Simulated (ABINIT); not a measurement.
# LiCl (Fm-3m): G0W0 in ABINIT against the exchange cutoff, part 2 of 2

How does the gap of LiCl (Fm-3m) converge in the exchange cutoff?

ABINIT 10.8.3; LDA and many-body steps on it, plane waves. Known limits of the many-body steps: not at the basis limit; coarse k mesh.

So far. Step 2 (Screening, 4×4×4 mesh, 44 bands, screening to 130.6 eV): Local fields lower ε∞ by 15 %. On a Γ-centred mesh this coarse the value itself is usually too large, while a short band sum pulls it down.

The database entry behind the starting cell differs from later determinations by our own check (0.1 to 0.3 % short, probably kX units), so it need not match the best structure at ambient conditions.

### 5. 13.2 Ha

Level of this step: G0W0 on LDA, plane waves, norm-conserving pseudopotentials (ABINIT).

The self-energy is evaluated for the states that the input lists, and the levels follow from it, in one-shot runs by the linearised quasiparticle equation.

File run.abi:

```
acell 3*1.0 Angstrom
rprim 
  0.000000000000 2.564770000000 2.564770000000
  2.564770000000 0.000000000000 2.564770000000
  2.564770000000 2.564770000000 -0.000000000000
ntypat 2
znucl 3 17
natom 2
typat 1 2
xred 
  0.000000000000 0.000000000000 0.000000000000
  0.500000000000 0.500000000000 0.500000000000
pp_dirpath "pseudos"
pseudos "Li.upf, Cl.upf"
ecut 33
ngkpt 4 4 4
nshiftk 1
shiftk 0 0 0
kptopt 1
chksymbreak 0
istwfk *1
occopt 1
irdwfk 1
optdriver 4
nband 44
gwcalctyp 0
ecutsigx 13.2
symsigma 1
nkptgw 1
kptgw 
  0.0000000000 0.0000000000 0.0000000000
bdgw 
  3 9
ecuteps 4.8
irdscr 1
ppmodel 1
indata_prefix "in"
outdata_prefix "out"
tmpdata_prefix "tmp"
```

On the command line:

```bash
> OMP_NUM_THREADS=1 mpirun -n 4 abinit run.abi > log
```

The program printed:

```text
.Version 10.8.3 of ABINIT. v10.8.2 released Aug 2026.

 Symmetries : space group Fm -3 m (#225); Bravais cF (face-center cubic)
[... echo of the input left out ...]
== DATASET  1 ==================================================================
-   mpi_nproc: 4, omp_nthreads: 1 (-1 if OMP is not activated)

--- !DatasetInfo
iteration_state: {dtset: 1, }
dimensions: {natom: 2, nkpt: 8, mband: 44, nsppol: 1, nspinor: 1, nspden: 1, mpw: 2085, }
cutoff_energies: {ecut:  33.0, pawecutdg:  -1.0, }
[...]
7  11.664  -9.876  -4.324  -3.546   0.835  -0.197  -8.201   1.674  13.339
        8  11.664  -9.876  -4.324  -3.546   0.835  -0.197  -8.201   1.674  13.339
        9  11.664  -9.876  -4.324  -3.546   0.835  -0.197  -8.201   1.674  13.339

== END DATASET(S) ==============================================================
================================================================================

 -outvars: echo values of variables after computation  --------
           etotal      0.0000000000E+00
            nband          44
             nkpt           8
          spgroup         225
 [... the other variables as echoed above ...]

 Calculation completed.
```

Wall time 2 s (4 MPI ranks of Arm Neoverse V2, shared host); peak memory 0.1 GiB; 7.7 s of CPU time.

This step gave:

```
G0W0 gap on the points computed              : 8.849 eV
starting gap on the mesh                     : 5.989 eV
k of the valence top                         : 0, 0, 0
k of the conduction bottom                   : 0, 0, 0
least direct G0W0 gap on the computed points : 8.849 eV
```

The gap on the mesh goes from 5.99 eV to 8.85 eV, a correction of +2.86 eV.

### 6. 23.1 Ha

run.abi: that of step 5 with these lines changed.

```diff
@@ -26,3 +26,3 @@
 gwcalctyp 0
-ecutsigx 13.2
+ecutsigx 23.1
 symsigma 1
```

The program printed:

```text
.Version 10.8.3 of ABINIT. v10.8.2 released Aug 2026.

 Symmetries : space group Fm -3 m (#225); Bravais cF (face-center cubic)
[... echo of the input left out ...]
== DATASET  1 ==================================================================
-   mpi_nproc: 4, omp_nthreads: 1 (-1 if OMP is not activated)

--- !DatasetInfo
iteration_state: {dtset: 1, }
dimensions: {natom: 2, nkpt: 8, mband: 44, nsppol: 1, nspinor: 1, nspden: 1, mpw: 2085, }
cutoff_energies: {ecut:  33.0, pawecutdg:  -1.0, }
[...]
7  11.664  -9.876  -4.327  -3.546   0.835  -0.197  -8.203   1.672  13.337
        8  11.664  -9.876  -4.327  -3.546   0.835  -0.197  -8.203   1.672  13.337
        9  11.664  -9.876  -4.327  -3.546   0.835  -0.197  -8.203   1.672  13.337

== END DATASET(S) ==============================================================
================================================================================

 -outvars: echo values of variables after computation  --------
           etotal      0.0000000000E+00
            nband          44
             nkpt           8
          spgroup         225
 [... the other variables as echoed above ...]

 Calculation completed.
```

The job ended after 2 s (4 MPI ranks; peak memory 0.12 GiB; 7.8 s of CPU time).

This step gave:

```
G0W0 gap on the points computed              : 8.827 eV
starting gap on the mesh                     : 5.989 eV
k of the valence top                         : 0, 0, 0
k of the conduction bottom                   : 0, 0, 0
least direct G0W0 gap on the computed points : 8.827 eV
```

Against the run before, the gap moves by −0.022 eV.

### 7. 33 Ha

run.abi: that of step 6 with these lines changed.

```diff
@@ -26,3 +26,3 @@
 gwcalctyp 0
-ecutsigx 23.1
+ecutsigx 33
 symsigma 1
```

The program printed:

```text
.Version 10.8.3 of ABINIT. v10.8.2 released Aug 2026.

 Symmetries : space group Fm -3 m (#225); Bravais cF (face-center cubic)
[... echo of the input left out ...]
== DATASET  1 ==================================================================
-   mpi_nproc: 4, omp_nthreads: 1 (-1 if OMP is not activated)

--- !DatasetInfo
iteration_state: {dtset: 1, }
dimensions: {natom: 2, nkpt: 8, mband: 44, nsppol: 1, nspinor: 1, nspden: 1, mpw: 2085, }
cutoff_energies: {ecut:  33.0, pawecutdg:  -1.0, }
[...]
7  11.664  -9.876  -4.327  -3.546   0.835  -0.197  -8.203   1.672  13.337
        8  11.664  -9.876  -4.327  -3.546   0.835  -0.197  -8.203   1.672  13.337
        9  11.664  -9.876  -4.327  -3.546   0.835  -0.197  -8.203   1.672  13.337

== END DATASET(S) ==============================================================
================================================================================

 -outvars: echo values of variables after computation  --------
           etotal      0.0000000000E+00
            nband          44
             nkpt           8
          spgroup         225
 [... the other variables as echoed above ...]

 Calculation completed.
```

The job ended after 2 s (4 MPI ranks; peak memory 0.12 GiB; 7.8 s of CPU time).

Numbers from this step:

* G0W0 gap on the points computed: 8.824 eV
* starting gap on the mesh: 5.989 eV
* k of the valence top: 0, 0, 0
* k of the conduction bottom: 0, 0, 0
* least direct G0W0 gap on the computed points: 8.824 eV

Against the run before, the gap moves by −0.003 eV.

### 8. The runs together

Times are wall times on 4 MPI ranks of Arm Neoverse V2, shared host, good to a factor of about two. A run's time includes the screening step that it read.

| run | mesh | bands | screening cutoff (eV) | DFT gap (eV) | gap on the mesh (eV) | direct (eV) | ε∞ used | time |
| --- | --- | --- | --- | --- | --- | --- | --- | --- |
| 3.3 Ha | 4×4×4 | 44 | 130.6 | 5.989 | 8.733 | 8.733 | 3.00 | 5.4 s |
| 6.6 Ha | 4×4×4 | 44 | 130.6 | 5.989 | 8.915 | 8.915 | 3.00 | 5.7 s |
| 13.2 Ha | 4×4×4 | 44 | 130.6 | 5.989 | 8.849 | 8.849 | 3.00 | 5.7 s |
| 23.1 Ha | 4×4×4 | 44 | 130.6 | 5.989 | 8.827 | 8.827 | 3.00 | 5.7 s |
| 33 Ha | 4×4×4 | 44 | 130.6 | 5.989 | 8.824 | 8.824 | 3.00 | 5.7 s |

### 9. Outcome

```yaml
3p3_ha: 8.733 eV
6p6_ha: 8.915 eV
13p2_ha: 8.849 eV
23p1_ha: 8.827 eV
33_ha: 8.824 eV
known_limits: not at the basis limit; coarse k mesh
```

What this shows: The setting moved: exchange cutoff. From 3.3 Ha to 33 Ha the gap moves by +0.09 eV, not steadily: it passes through 8.91 eV. It holds to 0.03 eV from 13.2 Ha on. Bands and screening cutoff are coupled, so a series along one setting does not show full convergence. Below the screening cutoff the correlation part is cut too. Bands and cutoff are finite, so the gap is not at the basis limit. The miss can reach some tenths of an eV and take either sign; the mesh is an error of its own. In the G0W0 runs levels were corrected at 1 k point alone, so a gap called «on the mesh» is the least over those, and an edge elsewhere would be missed. The 4×4×4 mesh is coarse for this cell, which bears on the long-range parts of exchange and screening.

[Paths, hosts, dates, memory and timing lines, banners, echoed tables and standing remarks are left out of the program output.]

[Logs are printed without paths, hosts, clocks, repeated set-up lines and the standing remarks that a program may print on its own settings, such as how far it seeks lower states.]

[Runs of the session that timed out or met a known fault of the program may be left out.]

[Hosts, paths, dates, database ids (printed as entryN), source tags and the programs' standing remarks are cut or masked in the printed files.]

[G0W0 gaps are taken among the corrected bands and points alone; a level outside them can change the order at an edge.]

[Where the unnamed code stands beside ABINIT at settings called matched, ABINIT's density can come from a denser mesh and the files from another edition; pairs whose starting gaps differed by over 0.03 eV were left out, so agreement reads better than it is.]
